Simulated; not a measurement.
# Simulated XPS, UPS and emission spectra of Mn3Sn, part 3 of 5

What would valence photoemission of Mn3Sn look like, and what sets its shape?

From the literature, measured:
- Band energy, Weyl-like band crossing above the Fermi level: 8 meV (ARPES; Mn3+xSn1-x with x = 0.03, earlier study; Literature ARPES on Mn-rich crystal (x = 0.03); energy relative to Fermi level depends on doping; bands renormalized by factor 5 versus first-principles calculation). Quoted in “Room-temperature terahertz anomalous Hall effect in Weyl antiferromagnet Mn3Sn thin films”, 2020, pmc:7021706.
- Band energy, distance of closest Weyl points from the Fermi level (magnitude), half the optical step energy: 101 meV (infrared reflectivity, optical conductivity; flux-grown single crystal from Bi flux; 10 K; Half the optical step energy, assuming Weyl-cone Pauli blocking; depends on sample's Fermi level and doping; sign not determined). “Optical study of three-dimensional Weyl semimetal Mn3Sn”, 2023, arxiv:2306.12180.

DFT, PBE, plane-wave PAW, default files, scalar-relativistic (the session's first sound run).

So far. Step 2 (The base run): At the Fermi level the DOS is 4.72 states/eV a cell, and on the broadened curves Mn 3d holds 81 % of the total there.

In doubt: warnings of the run leave room for a lower electronic state, so energies may not be the lowest and differences between runs may mislead.

### 4. Antiparallel moments

This step: DFT, PBE, plane-wave PAW, default files, scalar-relativistic.

The spectrum can hang on the magnetic order, so an antiparallel start is tried.

input.yaml reads:

```yaml
crystal:
  lattice:
    - [5.67, 0.0, 0.0]
    - [-2.835, 4.9103640395, 0.0]
    - [0.0, 0.0, 4.53]
  atoms:
    - { symbol: Sn, position: [0.6666666667, 0.3333333333, 0.75] }
    - { symbol: Sn, position: [0.3333333333, 0.6666666667, 0.25] }
    - { symbol: Mn, position: [0.6659999999, 0.833, 0.75], spin: 4.0 }
    - { symbol: Mn, position: [0.833, 0.1670000001, 0.25], spin: -4.0 }
    - { symbol: Mn, position: [0.1670000001, 0.3340000001, 0.75], spin: 4.0 }
    - { symbol: Mn, position: [0.3340000001, 0.1670000001, 0.25], spin: -4.0 }
    - { symbol: Mn, position: [0.1670000001, 0.833, 0.75], spin: 4.0 }
    - { symbol: Mn, position: [0.833, 0.6659999999, 0.25], spin: -4.0 }
magnetization:
  spin_polarized: true
kpoints:
  mp_grid: { grid: [6, 6, 8] }
  band_path:
    path:
      - [[0.0, 0.0, 0.0], [0.5, 0.0, 0.0], [0.333333, 0.333333, 0.0], [0.0, 0.0, 0.0], [0.0, 0.0, 0.5], [0.5, 0.0, 0.5], [0.333333, 0.333333, 0.5], [0.0, 0.0, 0.5]]
      - [[0.5, 0.0, 0.5], [0.5, 0.0, 0.0]]
      - [[0.333333, 0.333333, 0.5], [0.333333, 0.333333, 0.0]]
    npoints: 10
scf:
  occupations: { method: fermi_dirac, width: 0.05 }
  n_extra_bands: 20
hamiltonian:
  xc: pbe
  pseudopotentials: { kind: paw }
output:
  forces: true
  stress: true
  dos:
    projected: true
    de: 0.05
    e_range: [-36, 12]
    nscf_kmesh: { grid: [12, 12, 12] }
  fatbands: true
```

Started as:

```console
dft run input.yaml --threads 4 --pin off --max-ram 8192MiB --backend cpu --events-out ev --progress --plain --runs-dir out
```

Numbers of over 12 decimals in the logs are rounded to 6 here.

Log:

```text
[...]
Crystal: 8 atoms, lattice volume = 126.123 Å³
Basis set: ecut = 420 eV, 2451 PW (Γ), exchange–correlation on 80×80×64 points (8 copies of the dense FFT grid, shifted against one another)
Bands: 79, of which v1, the nominal top of the filled ones, is band 59 counted from 1 (58 counted from 0)
Symmetry: 12 space group operations
[...]
k-points: 35 of 288 (time reversal used)
[...]
Starting moments: Σ|m| = 24 μB on 6 of 8 sites
Starting magnetic order: antiferromagnet; an inversion exchanges its spin sublattices: spin-degenerate at every k-point
[...]
SCF iter  14: F=-35439.755469 eV  HF=-35439.755469 eV  |F-HF|=1.71e-8  |Δ(HF+E_count)|=   1.41e-9  Δρ=1.77e-6 (↑1.77e-6 ↓1.67e-6)  dr2=1.81e-8  dr2_m=1.13e-10  M=-0.000 μB ∫|m|=18.643 μB  ethr=1.60e-12  ⟨swp⟩=8.3  Hψ=20103  notcnv=0
SCF 1 converged in 14 iterations: F = -35439.755469 eV  dr2 = 1.81e-8
[...]
SCF converged after 14 iterations
Magnetization: -0.0000 μB (59.0000 up, 59.0000 down)
Absolute magnetization: 18.6540 μB (∫|ρ↑−ρ↓|, with the PAW one-centre terms)
[...]
Per-site moments (μB) at R_I (Å): [(-0.00606555, 1.151946), (0.00606622, 1.151946), (2.971661, 1.151946), (-2.971663, 1.151946), (2.971661, 1.151946), (-2.971663, 1.151946), (2.971661, 1.151946), (-2.971663, 1.151946)]
Free energy (F): -35439.755469 eV
[...]
Internal energy: -35439.668608 eV  (E = F + TS)
E sigma→0 (E₀):  -35439.712039 eV
Entropy (-TS):   -0.086861 eV (-10.858 meV/atom)
Fermi energy:    15.177082 eV
[...]
--- Forces (eV/Å), atoms counted from 1 ---
  atom   1  Sn    -0.00000000     0.00000000     0.00000000
  atom   2  Sn     0.00000000    -0.00000000    -0.00000000
  atom   3  Mn     0.32992049     0.19047968     0.00000000
  atom   4  Mn     0.32991920    -0.19047894    -0.00000000
  atom   5  Mn    -0.00000000    -0.38095936     0.00000000
  atom   6  Mn    -0.32991920    -0.19047894     0.00000000
  atom   7  Mn    -0.32992049     0.19047968     0.00000000
  atom   8  Mn     0.00000000     0.38095788    -0.00000000
  max |Σ_I F_I| component: 2.22e-16 eV/Å
--- Stress (GPa, compression-positive) ---
       -6.933624      -0.000000       0.000000
       -0.000000      -6.933624       0.000000
        0.000000       0.000000      -4.516003
  P = ⅓ Tr σ = -6.1278 GPa (-61.278 kbar)
--- Band table (eV; the first three rows and the last of 70) ---
  k-point 0 ↑: bands = [... 55 lower, 14.7349, 14.8295, 14.9339, 14.9339, 15.1415, 15.1415, 15.7419, 15.7419, ... 16 higher]
  k-point 1 ↑: bands = [... 55 lower, 14.8079, 14.8289, 14.8483, 14.8483, 14.9725, 14.9725, 15.8036, 15.8036, ... 16 higher]
  k-point 2 ↑: bands = [... 55 lower, 14.4724, 14.4724, 14.7705, 14.7705, 14.8270, 14.8442, 15.8889, 15.8889, ... 16 higher]
  k-point 34 ↓: bands = [... 55 lower, 13.9338, 14.9554, 15.1763, 15.2289, 15.5654, 15.8015, 15.9058, 15.9571, ... 16 higher]
```

Run time: 2.4 min. Hardware: 4 threads of Arm Neoverse V2, shared host; peak memory 1.5 GiB.

This step gave:

* free energy: -35439.7555 eV
* energy at zero smearing: -35439.7120 eV
* smearing term TS: 0.08686 eV
* Fermi energy: 15.18 eV
* absolute magnetization: 18.65 μB
* site moments: -0.006066, 0.006066, 2.972, -2.972, 2.972, -2.972, 2.972, -2.972 μB
* pressure: -6.128 GPa
* share of occupied states in no projected shell: 0.0141 of the occupied states in the window
* DOS at the Fermi level: 9.904 states/eV/cell

The electronic bands at the labelled points (eV, zero at the Fermi level; # counts the bands kept):

| point | up #24 | up #25 | up #26 | up #27 | down #24 | down #25 | down #26 | down #27 |
| --- | --- | --- | --- | --- | --- | --- | --- | --- |
| Γ | -0.25 | -0.25 | -0.04 | -0.04 | -0.25 | -0.25 | -0.04 | -0.04 |
| halfway | -0.14 | 0.02 | 0.12 | 0.23 | -0.14 | 0.02 | 0.12 | 0.23 |
| M | -0.16 | 0.21 | 0.24 | 0.34 | -0.16 | 0.21 | 0.24 | 0.34 |
| halfway | -0.18 | 0.08 | 0.18 | 0.38 | -0.18 | 0.08 | 0.18 | 0.38 |
| K | -0.21 | -0.02 | 0.08 | 0.43 | -0.21 | -0.02 | 0.08 | 0.43 |
| halfway | -0.12 | 0.05 | 0.17 | 0.31 | -0.12 | 0.05 | 0.17 | 0.31 |
| Γ | -0.25 | -0.25 | -0.04 | -0.04 | -0.25 | -0.25 | -0.04 | -0.04 |
| halfway | -0.41 | -0.41 | -0.35 | -0.34 | -0.41 | -0.41 | -0.35 | -0.34 |
| A | -0.59 | -0.59 | -0.50 | -0.36 | -0.59 | -0.59 | -0.50 | -0.36 |
| halfway | -0.31 | -0.25 | -0.13 | 0.28 | -0.31 | -0.25 | -0.13 | 0.28 |
| L | -0.12 | 0.00 | 0.23 | 0.55 | -0.12 | 0.00 | 0.23 | 0.55 |
| halfway | -0.10 | 0.01 | 0.42 | 0.57 | -0.10 | 0.01 | 0.42 | 0.57 |
| H | -0.01 | 0.05 | 0.38 | 0.62 | -0.01 | 0.05 | 0.38 | 0.62 |
| halfway | -0.24 | -0.20 | -0.04 | 0.34 | -0.24 | -0.20 | -0.04 | 0.34 |
| A | -0.59 | -0.59 | -0.50 | -0.36 | -0.59 | -0.59 | -0.50 | -0.36 |
| jump to L | -0.12 | 0.00 | 0.23 | 0.55 | -0.12 | 0.00 | 0.23 | 0.55 |
| halfway | -0.08 | -0.07 | 0.24 | 0.35 | -0.08 | -0.07 | 0.24 | 0.35 |
| M | -0.16 | 0.21 | 0.24 | 0.34 | -0.16 | 0.21 | 0.24 | 0.34 |
| jump to H | -0.01 | 0.05 | 0.38 | 0.62 | -0.01 | 0.05 | 0.38 | 0.62 |
| halfway | -0.08 | -0.03 | 0.39 | 0.46 | -0.08 | -0.03 | 0.39 | 0.46 |
| K | -0.21 | -0.02 | 0.08 | 0.43 | -0.21 | -0.02 | 0.08 | 0.43 |

Of the projections kept (Sn s, Sn p, Mn s, Mn d, not projected), the largest for each band there; the rest of the weight can lie on other orbitals:

| point | up #24 | up #25 | up #26 | up #27 | down #24 | down #25 | down #26 | down #27 |
| --- | --- | --- | --- | --- | --- | --- | --- | --- |
| Γ | Mn d 0.91 | Mn d 0.91 | Mn d 0.91 | Mn d 0.91 | Mn d 0.91 | Mn d 0.91 | Mn d 0.91 | Mn d 0.91 |
| M | Mn d 0.84 | Mn d 0.84 | Mn d 0.89 | Mn d 0.90 | Mn d 0.84 | Mn d 0.84 | Mn d 0.89 | Mn d 0.90 |
| K | Mn d 0.88 | Mn d 0.89 | Mn d 0.82 | Mn d 0.91 | Mn d 0.88 | Mn d 0.89 | Mn d 0.82 | Mn d 0.91 |
| Γ | Mn d 0.91 | Mn d 0.91 | Mn d 0.91 | Mn d 0.91 | Mn d 0.91 | Mn d 0.91 | Mn d 0.91 | Mn d 0.91 |
| A | Mn d 0.84 | Mn d 0.84 | Mn d 0.85 | Mn d 1.00 | Mn d 0.84 | Mn d 0.84 | Mn d 0.85 | Mn d 1.00 |
| L | Mn d 0.94 | Mn d 0.85 | Mn d 0.92 | Mn d 0.85 | Mn d 0.94 | Mn d 0.85 | Mn d 0.92 | Mn d 0.85 |

The two runs compared:

| quantity | this run | base run | difference |
| --- | --- | --- | --- |
| DOS at the Fermi level (states/eV/cell) | 9.9036 | 4.7196 | 5.18 |

Of the bands kept, 6 cross the Fermi level on this path, both spins counted.

### 5. With RPBE

This step: DFT, RPBE, plane-wave PAW, default files, scalar-relativistic.

The run is repeated with RPBE on the same cell, to see how much the levels hang on the functional.

input.yaml, the sections that differ from step 4:

```yaml
crystal:
  lattice:
    - [5.67, 0.0, 0.0]
    - [-2.835, 4.9103640395, 0.0]
    - [0.0, 0.0, 4.53]
  atoms:
    - { symbol: Sn, position: [0.6666666667, 0.3333333333, 0.75] }
    - { symbol: Sn, position: [0.3333333333, 0.6666666667, 0.25] }
    - { symbol: Mn, position: [0.6659999999, 0.833, 0.75], spin: 4.0 }
    - { symbol: Mn, position: [0.833, 0.1670000001, 0.25], spin: 4.0 }
    - { symbol: Mn, position: [0.1670000001, 0.3340000001, 0.75], spin: 4.0 }
    - { symbol: Mn, position: [0.3340000001, 0.1670000001, 0.25], spin: 4.0 }
    - { symbol: Mn, position: [0.1670000001, 0.833, 0.75], spin: 4.0 }
    - { symbol: Mn, position: [0.833, 0.6659999999, 0.25], spin: 4.0 }
hamiltonian:
  xc: rpbe
  pseudopotentials: { kind: paw }
# magnetization, kpoints, scf, output: as in step 4
```

Log:

```text
[...]
Crystal: 8 atoms, lattice volume = 126.123 Å³
Basis set: ecut = 420 eV, 2451 PW (Γ), exchange–correlation on 80×80×64 points (8 copies of the dense FFT grid, shifted against one another)
Bands: 79, of which v1, the nominal top of the filled ones, is band 59 counted from 1 (58 counted from 0)
Symmetry: 24 space group operations
[...]
k-points: 35 of 288
[...]
Starting moments: Σ|m| = 24 μB on 6 of 8 sites
[...]
SCF iter  12: F=-35485.249991 eV  HF=-35485.249991 eV  |F-HF|=1.62e-8  |Δ(HF+E_count)|=   9.27e-9  Δρ=2.38e-6 (↑2.38e-6 ↓1.63e-6)  dr2=1.99e-8  dr2_m=1.95e-10  M=19.126 μB ∫|m|=20.189 μB  ethr=5.76e-11  ⟨swp⟩=7.3  Hψ=21270  notcnv=0
SCF 1 converged in 12 iterations: F = -35485.249991 eV  dr2 = 1.99e-8
[...]
SCF converged after 12 iterations
Magnetization: 19.1262 μB (68.5631 up, 49.4369 down)
Absolute magnetization: 20.1984 μB (∫|ρ↑−ρ↓|, with the PAW one-centre terms)
[...]
Per-site moments (μB) at R_I (Å): [(-0.135596, 1.151946), (-0.135596, 1.151946), (3.200303, 1.151946), (3.200303, 1.151946), (3.200303, 1.151946), (3.200303, 1.151946), (3.200303, 1.151946), (3.200303, 1.151946)]
Free energy (F): -35485.249991 eV
[...]
Internal energy: -35485.210108 eV  (E = F + TS)
E sigma→0 (E₀):  -35485.230050 eV
Entropy (-TS):   -0.039882 eV (-4.985 meV/atom)
Fermi energy:    15.305400 eV
[...]
--- Forces (eV/Å), atoms counted from 1 ---
  atom   1  Sn    -0.00000000     0.00000000    -0.00000000
  atom   2  Sn    -0.00000000    -0.00000000     0.00000000
  atom   3  Mn     0.35754500     0.20642870     0.00000000
  atom   4  Mn     0.35754500    -0.20642870     0.00000000
  atom   5  Mn    -0.00000000    -0.41285740    -0.00000000
  atom   6  Mn    -0.35754500    -0.20642870    -0.00000000
  atom   7  Mn    -0.35754500     0.20642870    -0.00000000
  atom   8  Mn    -0.00000000     0.41285740     0.00000000
  max |Σ_I F_I| component: 1.12e-16 eV/Å
--- Stress (GPa, compression-positive) ---
        0.087331       0.000000       0.000000
        0.000000       0.087331       0.000000
        0.000000       0.000000       2.628027
  P = ⅓ Tr σ = 0.9342 GPa (9.342 kbar)
--- Band table (eV; the first three rows and the last of 70) ---
  k-point 0 ↑: bands = [... 55 lower, 13.7691, 13.7691, 13.8877, 13.8877, 14.1014, 14.1014, 14.1172, 14.1172, ... 16 higher]
  k-point 1 ↑: bands = [... 55 lower, 13.7648, 13.7648, 13.8261, 13.8261, 14.0985, 14.0985, 14.1205, 14.1205, ... 16 higher]
  k-point 2 ↑: bands = [... 55 lower, 13.7261, 13.7261, 13.7292, 13.7292, 14.0905, 14.0905, 14.0949, 14.0949, ... 16 higher]
  k-point 34 ↓: bands = [... 55 lower, 15.9760, 16.6487, 16.6487, 16.6633, 16.6633, 17.1223, 17.1223, 17.3133, ... 16 higher]
```

Run time: 69 s. Hardware: 4 threads; peak memory 1.4 GiB.

Numbers from this step:

```yaml
free_energy: -35485.2500 eV
energy_at_zero_smearing: -35485.2300 eV
smearing_term_ts: 0.03988 eV
fermi_energy: 15.31 eV
magnetization: 19.13 μB
absolute_magnetization: 20.20 μB
site_moments: -0.1356, -0.1356, 3.200, 3.200, 3.200, 3.200, 3.200, 3.200 μB
symmetry_operations: 24
pressure: 0.9342 GPa
share_of_occupied_states_in_no_projected_shell: 0.0156 of the occupied states in the window
dos_at_the_fermi_level: 4.256 states/eV/cell
```

Electronic bands along the path, in eV, zero at the Fermi level; # counts the bands kept:

| point | up #34 | up #35 | up #37 | up #38 | down #15 | down #16 | down #17 | down #18 |
| --- | --- | --- | --- | --- | --- | --- | --- | --- |
| Γ | -0.38 | 0.11 | 0.90 | 0.90 | -0.68 | -0.63 | 0.50 | 0.50 |
| halfway | -0.25 | 0.08 | 1.58 | 2.34 | -0.61 | 0.03 | 0.44 | 0.55 |
| M | 0.13 | 1.33 | 1.78 | 1.94 | -0.44 | 0.35 | 0.46 | 0.46 |
| halfway | 0.42 | 1.54 | 1.64 | 1.75 | -0.34 | 0.30 | 0.47 | 0.47 |
| K | 1.12 | 1.12 | 1.98 | 1.98 | -0.22 | 0.18 | 0.48 | 0.48 |
| halfway | -0.02 | 0.29 | 1.95 | 2.41 | -0.59 | 0.14 | 0.44 | 0.53 |
| Γ | -0.38 | 0.11 | 0.90 | 0.90 | -0.68 | -0.63 | 0.50 | 0.50 |
| halfway | -0.41 | -0.26 | 0.54 | 0.54 | -0.53 | -0.34 | 0.35 | 0.35 |
| A | -0.45 | -0.35 | -0.35 | -0.35 | -0.20 | -0.20 | 0.06 | 0.06 |
| halfway | -0.63 | -0.23 | 0.09 | 0.09 | -0.17 | -0.17 | 0.07 | 0.07 |
| L | -0.65 | -0.09 | 0.41 | 0.41 | -0.12 | -0.12 | 0.06 | 0.06 |
| halfway | -0.66 | -0.48 | 1.21 | 1.21 | -0.16 | -0.16 | 0.28 | 0.28 |
| H | -0.66 | -0.64 | 2.02 | 2.02 | -0.17 | -0.17 | 0.47 | 0.47 |
| halfway | -0.61 | -0.47 | 0.53 | 0.53 | -0.20 | -0.20 | 0.11 | 0.11 |
| A | -0.45 | -0.35 | -0.35 | -0.35 | -0.20 | -0.20 | 0.06 | 0.06 |
| jump to L | -0.65 | -0.09 | 0.41 | 0.41 | -0.12 | -0.12 | 0.06 | 0.06 |
| halfway | -0.31 | 0.02 | 1.49 | 1.72 | -0.24 | 0.13 | 0.34 | 0.40 |
| M | 0.13 | 1.33 | 1.78 | 1.94 | -0.44 | 0.35 | 0.46 | 0.46 |
| jump to H | -0.66 | -0.64 | 2.02 | 2.02 | -0.17 | -0.17 | 0.47 | 0.47 |
| halfway | 0.12 | 0.13 | 1.69 | 1.69 | -0.21 | 0.21 | 0.21 | 0.29 |
| K | 1.12 | 1.12 | 1.98 | 1.98 | -0.22 | 0.18 | 0.48 | 0.48 |

Of the projections kept (Sn s, Sn p, Mn s, Mn d, not projected), the largest for each band there; the rest of the weight can lie on other orbitals:

| point | up #34 | up #35 | up #37 | up #38 | down #15 | down #16 | down #17 | down #18 |
| --- | --- | --- | --- | --- | --- | --- | --- | --- |
| Γ | Mn d 0.63 | Mn d 0.83 | Mn d 0.48 | Mn d 0.48 | Mn d 0.91 | Mn d 0.73 | Mn d 0.87 | Mn d 0.87 |
| M | Mn d 0.78 | not projected 0.42 | Mn s 0.36 | Sn s 0.35 | Mn d 0.90 | Mn d 0.88 | Mn d 0.94 | Mn d 0.94 |
| K | Mn d 0.38 | Mn d 0.38 | Sn p 0.57 | Sn p 0.57 | Mn d 0.87 | Mn d 0.92 | Mn d 0.96 | Mn d 0.96 |
| Γ | Mn d 0.63 | Mn d 0.83 | Mn d 0.48 | Mn d 0.48 | Mn d 0.91 | Mn d 0.73 | Mn d 0.87 | Mn d 0.87 |
| A | Mn d 1.00 | Mn d 0.85 | Mn d 0.85 | Mn d 0.85 | Mn d 0.93 | Mn d 0.93 | Mn d 0.93 | Mn d 0.93 |
| L | Mn d 0.97 | Mn d 0.55 | Mn d 0.63 | Mn d 0.63 | Mn d 0.93 | Mn d 0.93 | Mn d 0.87 | Mn d 0.87 |

The DOS has structure finer than the step of the table below, so its rows give means over 1 eV, whole bins alone (the curve runs from -22.8 to 4.88 eV). Peaks (eV: height): total -21.3: 189; Mn 3d -1.4: 14.5, -1.2: 17.6, -0.6: 15.1, 2.1: 15.5; Sn 5p -5.1: 1.62, -3.9: 1.77, -3.0: 1.69, -2.1: 2.17; Mn 4s -5.2: 0.920, -3.3: 0.825, -1.7: 1.20, 4.2: 1.35; Sn 5s -8.2: 2.82, 3.2: 0.383.

* holds the states left over by the projection beside any projected weight of its own. The DOS by E, zero at the Fermi level; means over each step; values in states/eV/cell:

| E (eV) | total | Mn 3d | Sn 5p | Mn 4s | Sn 5s | Mn 4p* | Sn 4d |
| --- | --- | --- | --- | --- | --- | --- | --- |
| -22 | 0 | 0 | 0 | 0 | 0 | 0 | 0 |
| -21 | 20.0 | 0.0265 | 0.00218 | 0.0240 | 2.5e-4 | 0.00143 | 19.9 |
| -20 | 0 | 0 | 0 | 0 | 0 | 0 | 0 |
| -19 | 0 | 0 | 0 | 0 | 0 | 0 | 0 |
| -18 | 0 | 0 | 0 | 0 | 0 | 0 | 0 |
| -17 | 0 | 0 | 0 | 0 | 0 | 0 | 0 |
| -16 | 0 | 0 | 0 | 0 | 0 | 0 | 0 |
| -15 | 0 | 0 | 0 | 0 | 0 | 0 | 0 |
| -14 | 0 | 0 | 0 | 0 | 0 | 0 | 0 |
| -13 | 0 | 0 | 0 | 0 | 0 | 0 | 0 |
| -12 | 0 | 0 | 0 | 0 | 0 | 0 | 0 |
| -11 | 7.1e-4 | 0 | 3.9e-6 | 4.2e-4 | 2.8e-4 | 2.0e-6 | 0 |
| -10 | 0.592 | 0.00850 | 0.0240 | 0.287 | 0.268 | 0.00398 | 0 |
| -9 | 1.43 | 0.0624 | 0.0922 | 0.456 | 0.802 | 0.0168 | 5.4e-4 |
| -8 | 1.96 | 0.234 | 0.0956 | 0.238 | 1.36 | 0.0286 | 7.7e-4 |
| -7 | 0.0172 | 0.00329 | 8.3e-4 | 8.9e-4 | 0.0121 | 1.7e-4 | 0 |
| -6 | 0.890 | 0.134 | 0.391 | 0.312 | 0.0403 | 0.0134 | 6.5e-4 |
| -5 | 2.77 | 0.638 | 1.27 | 0.676 | 0.138 | 0.0459 | 0.00239 |
| -4 | 4.76 | 2.52 | 1.46 | 0.596 | 0.102 | 0.0733 | 0.00554 |
| -3 | 9.02 | 6.94 | 1.26 | 0.557 | 0.0682 | 0.188 | 0.00863 |
| -2 | 12.0 | 9.90 | 1.29 | 0.496 | 0.0325 | 0.264 | 0.00761 |
| -1 | 12.9 | 11.6 | 0.328 | 0.422 | 0.0926 | 0.411 | 0.00913 |
| 0 | 7.85 | 6.63 | 0.558 | 0.231 | 0.0774 | 0.347 | 0.00379 |
| 1 | 7.17 | 5.86 | 0.608 | 0.239 | 0.104 | 0.351 | 0.00399 |
| 2 | 9.64 | 8.44 | 0.414 | 0.304 | 0.121 | 0.357 | 0.00483 |
| 3 | 5.85 | 3.94 | 0.742 | 0.502 | 0.261 | 0.400 | 0.00138 |
| 4 | 3.02 | 0.826 | 0.551 | 0.887 | 0.200 | 0.550 | 0.00155 |

The two runs compared:

| quantity | this run | base run | difference |
| --- | --- | --- | --- |
| DOS at the Fermi level (states/eV/cell) | 4.2561 | 4.7196 | -0.463 |

(Continued in part 4 of 5.)

[Logs are printed without paths, hosts, clocks, repeated set-up lines and the standing remarks that a program may print on its own settings, such as how far it seeks lower states.]

[Hosts, paths, dates, database ids (printed as entryN), source tags and the programs' standing remarks are cut or masked in the printed files.]

[Maps of the electrostatic potential energy from the program leave out the sawtooth potential of an applied field or a dipole correction, so their vacuum need not be flat; work functions include it.]

[Peak lists hold at most the 14 tallest peaks of each spectrum; further lines can be left out.]
